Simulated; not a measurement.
# Collinear magnetic orders of CoPd

Wanted: the moments of CoPd and the energy of each order that was tried.

Main program and level: unnamed code; PBEsol; plane-wave spin-polarised DFT, collinear, PAW, self-consistent single point; PAW set soft_1.

**1. Set-up**

It takes space group R-3m (No. 166, trigonal). Conventional cell: a = 2.692 Å, b = 2.692 Å, c = 12.882 Å, α = 90.00°, β = 90.00°, γ = 120.00°. Co has 6 Pd at 2.65 Å and 6 Co at 2.69 Å nearest. Pd has 6 Co at 2.65 Å and 6 Pd at 2.69 Å nearest. Farther neighbours are not listed.

**2. Run 1 (ferro +)**

A self-consistent run from these starting moments shows which magnetic state they lead to.

All moments start parallel, the simplest order.

File input.yaml:

```yaml
crystal:
  lattice:
    - [1.3459330638, 0.7770748167, 4.2939193827]
    - [-1.3459330638, 0.7770748167, 4.2939193827]
    - [0.0, -1.5541496334, 4.2939193827]
  atoms:
    - { symbol: Co, position: [0.0, 0.0, 0.0], spin: 2.0 }
    - { symbol: Pd, position: [0.5, 0.5, 0.5] }
magnetization:
  spin_polarized: true
kpoints:
  mp_grid: { grid: [18, 18, 18] }
hamiltonian:
  xc: pbesol
  pseudopotentials: { kind: paw, paw: { folder: soft_1 }, xc_functional: pbe }
scf:
  occupations: { method: fermi_dirac, width: 0.1 }
  lower_state_search: "off"
checkpoint:
  write: ground.run
  compress: false
  write_wavefunctions: false
  write_every: 100000
output:
  write_density: true
  write_potential: true
  elf: true
  volumetric_format: npy
```

Run with:

```
dft run input.yaml --threads 4 --pin off --max-ram 8192MiB --backend cpu --events-out ev --progress --plain --runs-dir out
```

Numbers of over 12 decimals in the logs are rounded to 6 here.

What it wrote:

```text
basis.fft_grid_basis auto: the FFT boxes are laid along the combinations [[1, -1, 0], [0, 1, 0], [0, -1, 1]] of the cell's own vectors, 2.692, 4.567 and 2.692 Å long. The dense box has 18×32×18 points. Along the cell's own vectors, as sized, it would have 32×32×32, 3.16 times as many. Of the 12 symmetry operations that the crystal satisfies within crystal.symmetry.tolerance (time reversal apart; of a slab, those that [...]
Engine: dft, aarch64-unknown-linux-gnu
Pseudopotentials: kind: paw
Pseudopotential: Co, paw, valence charge 17, recommended cutoff 420 eV (normal), soft_1/Co.paw
Pseudopotential: Pd, paw, valence charge 18, recommended cutoff 420 eV (normal), soft_1/Pd.paw
Functional definition: PBEsol
  exchange = pbesol_x
  correlation = pbesol_c
Crystal: 2 atoms, lattice volume = 26.946 Å³
Basis set: ecut = 420 eV, 537 PW (Γ), FFT grids on a1−a2, a2, −a2+a3
Bands: 23, of which v1, the nominal top of the filled ones, is band 18 counted from 1 (17 counted from 0)
Symmetry: 12 space group operations
Space group: R-3m (ITA 166), of the structure as read, at distance tolerance 3.0e-5 Å
Magnetic group: BNS 166.97 (UNI 1327), of the structure as read, at distance tolerance 3.0e-5 Å
k-points: 580 of 5832
Non-local potential: Co, projectors of the file, l = 0: 3, l = 1: 2, l = 2: 3, l = 3: 1
Non-local potential: Pd, projectors of the file, l = 0: 2, l = 1: 2, l = 2: 2, l = 3: 1
PAW form: soft (Blöchl's): semilocal exchange-correlation on the pseudo side does not see the compensation charge
PAW frozen core: Co, regenerated for the run's functional, and the local potential with it (the file was generated under x = pbe(κ = 0.804, μ = 0.219515), c = pbe(β = 0.066725))
PAW frozen core: Pd, regenerated for the run's functional, and the local potential with it (the file was generated under x = pbe(κ = 0.804, μ = 0.219515), c = pbe(β = 0.066725))
PAW one-centre angular grid: Co, 590 points (default); XC on 64 Gauss nodes
PAW one-centre angular grid: Pd, 590 points (default); XC on 64 Gauss nodes
Initial density: superposition of atomic densities (chi_scale 0.1, normalization cell)
Starting moments: Σ|m| = 2 μB on 1 of 2 sites
Initial wavefunctions: pseudopotential atomic-orbital guess
Functional: x = pbesol(κ = 0.804, μ = 0.123457), c = pbesol(β = 0.046)
SCF iter   1: F=—  HF=-12009.247823 eV  |F-HF|=—  |Δ(HF+E_count)|=         —  Δρ=4.04e-1 (↑1.91e-1 ↓4.04e-1)  dr2=1.23e2  dr2_m=5.24e0  M=0.303 μB ∫|m|=0.345 μB  β_m=0.30  ethr=3.10e-3  ⟨swp⟩=4.9  Hψ=100127  notcnv=0
preconditioner: auto → none  [metal: Δε(μ)=0.000 eV  Ē_g=10.030 eV  σ=0.100 eV  W_gap=0.00  n_scr=8 (ndim 8)  ℏωp=31.2 eV  f_vac=0.000  D(μ)=2.45/eV (n_scr^D=28)  sad-step TF]
SCF iter   2: F=—  HF=-12002.611587 eV  |F-HF|=—  |Δ(HF+E_count)|=    6.64e0  Δρ=2.23e-1 (↑1.62e-1 ↓2.23e-1)  dr2=2.64e1  dr2_m=3.15e-1  M=1.862 μB ∫|m|=1.893 μB  β_m=1.00  ethr=3.10e-3  ⟨swp⟩=3.7  Hψ=70878  notcnv=0  defer=34
SCF iter   3: F=—  HF=-11999.367773 eV  |F-HF|=—  |Δ(HF+E_count)|=    3.24e0  Δρ=3.52e-2 (↑3.52e-2 ↓3.15e-2)  dr2=3.40e-1  dr2_m=1.27e-1  M=2.064 μB ∫|m|=2.145 μB  β_m=1.00  ethr=3.10e-3  ⟨swp⟩=3.1  Hψ=67532  notcnv=0  defer=51
SCF iter   4: F=—  HF=-11999.302859 eV  |F-HF|=—  |Δ(HF+E_count)|=   6.49e-2  Δρ=1.28e-2 (↑1.28e-2 ↓1.26e-2)  dr2=4.74e-2  dr2_m=4.56e-3  M=2.098 μB ∫|m|=2.217 μB  β_m=1.00  ethr=9.71e-4  ⟨swp⟩=2.8  Hψ=54322  notcnv=0  defer=131
SCF iter   5: F=—  HF=-11999.365673 eV  |F-HF|=—  |Δ(HF+E_count)|=   6.28e-2  Δρ=5.06e-3 (↑5.06e-3 ↓4.41e-3)  dr2=5.26e-3  dr2_m=2.69e-3  M=2.123 μB ∫|m|=2.262 μB  β_m=1.00  ethr=1.35e-4  ⟨swp⟩=2.0  Hψ=52334  notcnv=0  defer=131
SCF iter   6: F=—  HF=-11999.409940 eV  |F-HF|=—  |Δ(HF+E_count)|=   4.43e-2  Δρ=9.19e-3 (↑1.73e-3 ↓9.19e-3)  dr2=2.31e-2  dr2_m=6.30e-3  M=2.157 μB ∫|m|=2.311 μB  β_m=1.00  ethr=1.50e-5  ⟨swp⟩=2.0  Hψ=47608  notcnv=0  defer=131
SCF iter   7: F=—  HF=-11999.428083 eV  |F-HF|=—  |Δ(HF+E_count)|=   1.81e-2  Δρ=1.84e-3 (↑9.80e-4 ↓1.84e-3)  dr2=1.74e-3  dr2_m=1.77e-4  M=2.161 μB ∫|m|=2.325 μB  β_m=1.00  ethr=1.50e-5  ⟨swp⟩=1.5  Hψ=29888  notcnv=0  defer=131
SCF iter   8: F=—  HF=-11999.446529 eV  |F-HF|=—  |Δ(HF+E_count)|=   1.84e-2  Δρ=8.74e-4 (↑8.74e-4 ↓7.82e-4)  dr2=3.96e-5  dr2_m=1.60e-4  M=2.167 μB ∫|m|=2.337 μB  β_m=1.00  ethr=4.97e-6  ⟨swp⟩=2.1  Hψ=38108  notcnv=0  defer=131
SCF iter   9: F=—  HF=-11999.456362 eV  |F-HF|=—  |Δ(HF+E_count)|=   9.83e-3  Δρ=1.74e-3 (↑9.40e-4 ↓1.74e-3)  dr2=3.16e-4  dr2_m=4.31e-4  M=2.175 μB ∫|m|=2.352 μB  β_m=1.00  ethr=1.13e-7  ⟨swp⟩=2.0  Hψ=48313  notcnv=0  defer=131
SCF iter  10: F=—  HF=-11999.461181 eV  |F-HF|=—  |Δ(HF+E_count)|=   4.82e-3  Δρ=6.59e-4 (↑6.13e-4 ↓6.59e-4)  dr2=8.45e-6  dr2_m=9.85e-5  M=2.179 μB ∫|m|=2.360 μB  β_m=1.00  ethr=1.13e-7  ⟨swp⟩=2.0  Hψ=47312  notcnv=0  defer=131
SCF iter  11: F=—  HF=-11999.464512 eV  |F-HF|=—  |Δ(HF+E_count)|=   3.33e-3  Δρ=8.44e-4 (↑8.44e-4 ↓6.24e-4)  dr2=5.95e-4  dr2_m=1.76e-5  M=2.180 μB ∫|m|=2.364 μB  β_m=0.30  ethr=2.41e-8  ⟨swp⟩=2.1  Hψ=48913  notcnv=0  defer=131
Mixer restart at iter 11: flushing history
spin-set hold released at iteration 11 (site moments contracting): the magnetisation degrees of freedom join the quasi-Newton model from the next iteration; the mixer history was flushed
SCF iter  12: F=—  HF=-11999.467169 eV  |F-HF|=—  |Δ(HF+E_count)|=   2.66e-3  Δρ=4.83e-3 (↑8.59e-4 ↓4.83e-3)  dr2=8.99e-3  dr2_m=1.28e-3  M=2.193 μB ∫|m|=2.379 μB  β_m=0.47  ethr=2.41e-8  ⟨swp⟩=2.9  Hψ=53792  notcnv=0  defer=130  recentre
SCF iter  13: F=—  HF=-11999.468007 eV  |F-HF|=—  |Δ(HF+E_count)|=   8.39e-4  Δρ=1.84e-3 (↑1.65e-3 ↓1.84e-3)  dr2=3.67e-3  dr2_m=3.26e-5  M=2.182 μB ∫|m|=2.370 μB  β_m=0.38  ethr=2.41e-8  ⟨swp⟩=2.9  Hψ=58352  notcnv=0  defer=128
SCF iter  14: F=—  HF=-11999.469011 eV  |F-HF|=—  |Δ(HF+E_count)|=   1.00e-3  Δρ=2.19e-3 (↑6.10e-4 ↓2.19e-3)  dr2=1.11e-3  dr2_m=4.34e-4  M=2.194 μB ∫|m|=2.386 μB  β_m=0.69  ethr=2.41e-8  ⟨swp⟩=2.4  Hψ=53973  notcnv=0  defer=122
SCF iter  15: F=—  HF=-11999.469066 eV  |F-HF|=—  |Δ(HF+E_count)|=   5.47e-5  Δρ=6.06e-4 (↑1.08e-4 ↓6.06e-4)  dr2=7.78e-5  dr2_m=2.40e-5  M=2.194 μB ∫|m|=2.389 μB  β_m=0.52  ethr=2.41e-8  ⟨swp⟩=2.0  Hψ=49411  notcnv=0  defer=120
SCF iter  16: F=—  HF=-11999.469061 eV  |F-HF|=—  |Δ(HF+E_count)|=   4.93e-6  Δρ=8.24e-5 (↑6.91e-5 ↓8.24e-5)  dr2=3.39e-6  dr2_m=1.02e-6  M=2.194 μB ∫|m|=2.389 μB  β_m=0.45  ethr=2.41e-8  ⟨swp⟩=2.0  Hψ=46797  notcnv=0  defer=119
SCF iter  17: F=-11999.469060 eV  HF=-11999.469060 eV  |F-HF|=1.46e-8  |Δ(HF+E_count)|=   3.49e-7  Δρ=9.33e-6 (↑9.33e-6 ↓8.56e-6)  dr2=5.82e-9  dr2_m=1.69e-8  M=2.194 μB ∫|m|=2.389 μB  ethr=2.86e-10  ⟨swp⟩=2.8  Hψ=81135  notcnv=0
the search or the solves at the SCF's close seem to have found levels that the self-consistency loop had missed (the run counts 2). By its estimate they hold under 1e-12 electrons; where the run keeps them, the occupations were computed again with them
SCF 1 converged in 17 iterations: F = -11999.469060 eV  dr2 = 5.82e-9
  greatest PAW one-centre occupation: 1.001 electrons in one spin orbital (limit 2), on the Co atom at site 0 (counted from 0), in its partial waves of l = 1
SCF converged after 17 iterations
Magnetization: 2.1940 μB (18.5970 up, 16.4030 down)
Absolute magnetization: 2.3897 μB (∫|ρ↑−ρ↓|, with the PAW one-centre terms)
Spin contamination: 0.0642 ħ² per cell (⟨S²⟩ above its minimum at these occupations)
Per-site moments (μB) at R_I (Å): [(1.973983, 1.093305), (0.308083, 1.093305)]
Free energy (F): -11999.469060 eV
Harris-Foulkes:  -11999.469060 eV  (|F-HF|=1.46e-8)
Internal energy: -11999.390447 eV  (E = F + TS)
E sigma→0 (E₀):  -11999.429754 eV
Entropy (-TS):   -0.078613 eV (-39.307 meV/atom)
Fermi energy:    18.247270 eV
--- Per-component energies (eV) ---
  E_band       = -423.245071
  E_kinetic    = 737.328053
  E_local      = -4661.044981  (includes V_loc(G=0)·N_el)
  E_nonlocal   = 808.471567
  E_hartree    = 1981.589514
  E_xc         = -228.359932
  E_vxc        = -291.838942  (∫ρ·V_xc dr)
  E_paw        = -5283.726417  (= ΣΔE_a)
  E_vpaw       = -979.343457  (= ΣTr[D̂ρ^β])
  E_aug_tail   = 0.000187  (compensation charges beyond the density's cutoff)
  E_ewald      = -5354.139383
  E_core_change = 0.490945  (= ΣΔE_core)
  E_smearing   = -0.078613  (= −TS)
  E_closure    = 0.000000  (closes the sum)
  Σ components = -11999.469060   (vs F -11999.469060, Δ=0.00e0)
--- Band table (eV; the first three rows and the last of 1160) ---
  k-point 0 ↑: bands = [... 14 lower, 15.4229, 16.4605, 16.4605, 17.4347, 17.4347, 18.4912, 24.5059, 35.1861, ... 1 higher]
  k-point 1 ↑: bands = [... 14 lower, 15.4464, 16.4273, 16.4727, 16.9989, 17.4116, 19.0192, 24.5386, 35.2174, ... 1 higher]
  k-point 2 ↑: bands = [... 14 lower, 15.5143, 16.3043, 16.4173, 16.5130, 17.3454, 19.9098, 24.6534, 34.7507, ... 1 higher]
  k-point 579 ↓: bands = [... 14 lower, 16.9390, 17.0143, 17.6366, 17.6366, 18.4935, 18.4935, 31.6612, 33.6888, ... 1 higher]
```

The job ended after 17 s (4 threads of Arm Neoverse V2, shared host; peak memory 0.74 GiB).

The column dr2 measures how far the density is from self-consistency, as an energy; F and HF (Harris–Foulkes) agree once it is small.

Site moment by atom:

| atom | site moment (μB) |
| --- | --- |
| Co1 | 1.97 |
| Pd2 | 0.31 |

The run ends ferromagnetic, with moments up to 1.97 μB.

Spin density in the ac plane of the conventional cell at fractional y = 0.000, with atoms of Co and Pd within 0.2 Å of it.

Ten even steps from '0' (0.0 e/Å³) to '9' (5.0 e/Å³), each cell a mean:
```
5420000000000024
0000000000000000
0000000000000000
0000000000000000
0000000000000000
0000000000000000
0000000000000000
0000000000000000
0000000000000000
0000000000000000
0000000000000000
0000000000000000
0000000000000000
0000000000000000
0000000000000000
0000000000000000
0000000000000000
0000000000000000
0000000000000000
0000000000000000
0000000000000000
0000000000000000
0000000000000000
9731000000000137
```
Columns run along a (2.7 Å), rows up along c (12.9 Å), edges of the conventional cell, whose origin can differ from the input's. Atoms in or near the plane, at fractional coordinates: Co at (0.00, 0.00), Pd at (0.00, 0.50).

Valence density in the ac plane of the conventional cell at fractional y = 0.000, with atoms of Co and Pd within 0.2 Å of it. It is the smooth field of the valence electrons, not physical close to the nuclei.

Values in e/Å³, 24 rows by 16 columns, each cell a mean:
```
22 17  9  3  1  1  0  0  0  0  0  1  1  4  9 17
 1  1  1  0  0  0  0  0  0  0  0  0  0  0  1  1
 0  0  0  0  0  0  0  1  1  1  0  0  0  0  0  0
 0  0  0  0  1  1  1  2  2  2  1  1  1  0  0  0
 0  0  0  0  0  1  1  1  1  1  1  1  0  0  0  0
 0  0  0  0  0  0  0  0  0  0  0  0  0  0  0  0
 0  0  0  0  0  0  0  0  0  0  0  0  0  0  0  0
 0  0  0  0  0  0  1  1  1  1  1  0  0  0  0  0
 0  0  0  0  0  0  1  1  1  1  1  0  0  0  0  0
 0  0  0  0  0  0  0  0  0  0  0  0  0  0  0  0
 4  3  3  2  1  0  0  0  0  0  0  0  1  2  3  3
15 13 10  7  3  1  1  0  0  0  1  1  3  7 10 13
11 10  8  5  2  1  1  0  0  0  1  1  2  5  8 10
 2  2  1  1  1  0  0  0  0  0  0  0  1  1  1  2
 0  0  0  0  0  0  0  0  0  0  0  0  0  0  0  0
 0  0  0  0  0  0  1  1  1  1  1  0  0  0  0  0
 0  0  0  0  0  0  1  1  1  1  1  0  0  0  0  0
 0  0  0  0  0  0  0  0  0  0  0  0  0  0  0  0
 0  0  0  0  0  0  0  1  1  1  0  0  0  0  0  0
 0  0  0  0  1  1  1  2  2  2  1  1  1  0  0  0
 0  0  0  0  0  1  1  1  1  1  1  1  0  0  0  0
 0  0  0  0  0  0  0  0  0  0  0  0  0  0  0  0
 3  2  2  1  0  0  0  0  0  0  0  0  0  1  2  2
37 29 14  5  2  1  0  0  0  0  0  1  2  5 14 29
```
Columns run along a (2.7 Å), rows up along c (12.9 Å), edges of the conventional cell, whose origin can differ from the input's. Atoms in or near the plane, at fractional coordinates: Co at (0.00, 0.00), Pd at (0.00, 0.50).

ELF in the ac plane of the conventional cell at fractional y = 0.000, with atoms of Co and Pd within 0.2 Å of it. It is the smooth field of the valence electrons, not physical close to the nuclei.

Values, 24 rows by 16 columns, each cell a mean:
```
0.54 0.51 0.42 0.32 0.23 0.18 0.18 0.23 0.26 0.23 0.19 0.18 0.23 0.31 0.41 0.51
0.22 0.22 0.20 0.19 0.19 0.20 0.22 0.24 0.25 0.24 0.22 0.20 0.19 0.19 0.20 0.22
0.24 0.24 0.23 0.23 0.23 0.24 0.26 0.27 0.28 0.28 0.26 0.24 0.23 0.23 0.23 0.24
0.24 0.23 0.22 0.22 0.25 0.31 0.36 0.39 0.40 0.39 0.36 0.31 0.25 0.22 0.22 0.23
0.21 0.21 0.20 0.20 0.24 0.29 0.33 0.35 0.35 0.35 0.33 0.29 0.24 0.21 0.20 0.21
0.20 0.20 0.20 0.21 0.22 0.23 0.24 0.25 0.26 0.25 0.24 0.23 0.22 0.21 0.20 0.20
0.23 0.23 0.23 0.21 0.20 0.19 0.19 0.18 0.18 0.18 0.18 0.19 0.20 0.21 0.23 0.23
0.28 0.27 0.24 0.20 0.18 0.18 0.20 0.21 0.21 0.21 0.19 0.18 0.17 0.20 0.25 0.28
0.31 0.30 0.27 0.22 0.19 0.17 0.18 0.19 0.20 0.19 0.18 0.17 0.19 0.22 0.27 0.31
0.28 0.27 0.27 0.26 0.24 0.21 0.20 0.19 0.18 0.18 0.20 0.21 0.24 0.26 0.27 0.27
0.36 0.37 0.37 0.36 0.32 0.26 0.22 0.22 0.22 0.22 0.23 0.26 0.32 0.36 0.37 0.37
0.26 0.28 0.34 0.41 0.42 0.36 0.27 0.22 0.21 0.21 0.26 0.36 0.42 0.40 0.34 0.28
0.31 0.33 0.37 0.41 0.41 0.33 0.25 0.22 0.22 0.22 0.25 0.33 0.41 0.42 0.37 0.32
0.33 0.33 0.33 0.31 0.28 0.24 0.22 0.22 0.22 0.22 0.22 0.24 0.27 0.31 0.33 0.33
0.29 0.28 0.27 0.25 0.22 0.19 0.18 0.17 0.17 0.17 0.18 0.19 0.22 0.25 0.27 0.28
0.31 0.30 0.26 0.21 0.18 0.17 0.19 0.21 0.21 0.21 0.19 0.18 0.18 0.21 0.26 0.30
0.27 0.26 0.24 0.20 0.18 0.17 0.18 0.19 0.19 0.19 0.18 0.18 0.18 0.20 0.23 0.26
0.22 0.22 0.22 0.22 0.21 0.21 0.20 0.20 0.20 0.20 0.20 0.21 0.21 0.22 0.22 0.22
0.20 0.20 0.20 0.20 0.22 0.24 0.26 0.28 0.28 0.28 0.26 0.24 0.22 0.20 0.20 0.20
0.22 0.21 0.21 0.22 0.26 0.31 0.35 0.37 0.38 0.37 0.35 0.31 0.25 0.21 0.21 0.22
0.25 0.24 0.23 0.22 0.24 0.29 0.33 0.37 0.38 0.37 0.33 0.29 0.24 0.22 0.23 0.24
0.22 0.22 0.22 0.22 0.22 0.23 0.24 0.25 0.25 0.25 0.24 0.23 0.22 0.22 0.22 0.22
0.29 0.27 0.24 0.20 0.18 0.18 0.21 0.25 0.26 0.24 0.21 0.18 0.18 0.20 0.24 0.28
0.67 0.62 0.49 0.37 0.27 0.20 0.18 0.22 0.26 0.22 0.18 0.20 0.27 0.37 0.49 0.61
```
Columns run along a (2.7 Å), rows up along c (12.9 Å), edges of the conventional cell, whose origin can differ from the input's. Atoms in or near the plane, at fractional coordinates: Co at (0.00, 0.00), Pd at (0.00, 0.50).

**3. Order 2, typed as antiferro q=(0,1/2,1/2) +−**

Wavevectors q are in fractions of the reciprocal vectors of the first cell as typed.

Opposed moments come next; the k mesh has the same density, so that energies compare.

This order needs a doubled cell of 4 atoms.

input.yaml, the sections that differ from step 2:

```yaml
crystal:
  lattice:
    - [1.3459330638, 0.7770748167, 4.2939193827]
    - [-2.6918661276, 1.5541496334, 8.5878387654]
    - [-1.3459330638, -0.7770748167, 8.5878387654]
  atoms:
    - { symbol: Co, position: [0.0, 0.0, 0.0], spin: 2.0 }
    - { symbol: Co, position: [0.0, 0.5, 0.0], spin: -2.0 }
    - { symbol: Pd, position: [0.5, 0.0, 0.5] }
    - { symbol: Pd, position: [0.5, 0.5, 0.5] }
kpoints:
  mp_grid: { grid: [18, 9, 18] }
# magnetization, hamiltonian, scf, checkpoint: as in step 2
# output: removed
```

What it wrote:

```text
[...]
Crystal: 4 atoms, lattice volume = 53.892 Å³
Basis set: ecut = 420 eV, 1053 PW (Γ), FFT grids on a1, a2−a3, −2a1+a3
Bands: 45, of which v1, the nominal top of the filled ones, is band 35 counted from 1 (34 counted from 0)
Symmetry: 4 space group operations
[...]
k-points: 820 of 2916
[...]
Starting moments: Σ|m| = 4 μB on 2 of 4 sites
Starting magnetic order: antiferromagnet; a translation exchanges its spin sublattices: spin-degenerate at every k-point
[...]
SCF iter   1: F=—  HF=-24018.542169 eV  |F-HF|=—  |Δ(HF+E_count)|=         —  Δρ=3.15e-1 (↑3.15e-1 ↓3.15e-1)  dr2=2.45e2  dr2_m=1.03e1  M=0.000 μB ∫|m|=0.600 μB  β_m=0.30  ethr=3.10e-3  ⟨swp⟩=5.2  Hψ=119273  notcnv=0  defer=565
[...]
spin=Collinear: Kerker preconditioning applied to the charge; magnetization (m = ρ↑ − ρ↓) channel mixes plain (no charge-response kernel on spin).
SCF iter   2: F=—  HF=-24005.051032 eV  |F-HF|=—  |Δ(HF+E_count)|=    1.35e1  Δρ=1.95e-1 (↑1.95e-1 ↓1.95e-1)  dr2=5.47e1  dr2_m=1.60e-1  M=0.000 μB ∫|m|=3.328 μB  β_m=1.00  ethr=3.10e-3  ⟨swp⟩=4.0  Hψ=95970  notcnv=0  defer=1319
[...]
SCF iter  20: F=-23998.447252 eV  HF=-23998.447252 eV  |F-HF|=2.48e-8  |Δ(HF+E_count)|=   6.68e-9  Δρ=3.72e-6 (↑3.72e-6 ↓3.72e-6)  dr2=2.55e-8  dr2_m=7.76e-10  M=0.000 μB ∫|m|=3.689 μB  ethr=1.43e-10  ⟨swp⟩=1.0  Hψ=75588  notcnv=0
SCF 1 converged in 20 iterations: F = -23998.447252 eV  dr2 = 2.55e-8
[...]
SCF converged after 20 iterations
Magnetization: 0.0000 μB (35.0000 up, 35.0000 down)
Absolute magnetization: 3.6955 μB (∫|ρ↑−ρ↓|, with the PAW one-centre terms)
[...]
Per-site moments (μB) at R_I (Å): [(1.703349, 1.093305), (-1.703349, 1.093305), (-0.087436, 1.093305), (0.087436, 1.093305)]
Free energy (F): -23998.447252 eV
[...]
Internal energy: -23998.172450 eV  (E = F + TS)
E sigma→0 (E₀):  -23998.309851 eV
Entropy (-TS):   -0.274801 eV (-68.700 meV/atom)
Fermi energy:    18.191592 eV
[...]
```

Wall time 36 s (4 threads); peak memory 2.1 GiB; 2.4 min of CPU time.

Site moment by atom:

| atom | site moment (μB) |
| --- | --- |
| Co1 | 1.70 |
| Co2 | -1.70 |
| Pd3 | -0.09 |
| Pd4 | 0.09 |

The run ends antiferromagnetic, with moments up to 1.70 μB, 123 meV an atom above the first run in free energy.

(Part 1 of 2 ends here.)

[Logs and program files are shortened in this print: banners, set-up blocks, solver, clock and traceback lines can be left out without a mark of their own.]

[Logs are printed without paths, hosts, clocks, repeated set-up lines and the standing remarks that a program may print on its own settings, such as how far it seeks lower states.]

[Hosts, paths, dates, database ids (printed as entryN), source tags and the programs' standing remarks are cut or masked in the printed files.]

[Where a cell is said to come from a database of computed structures, the database is the Materials Project.]
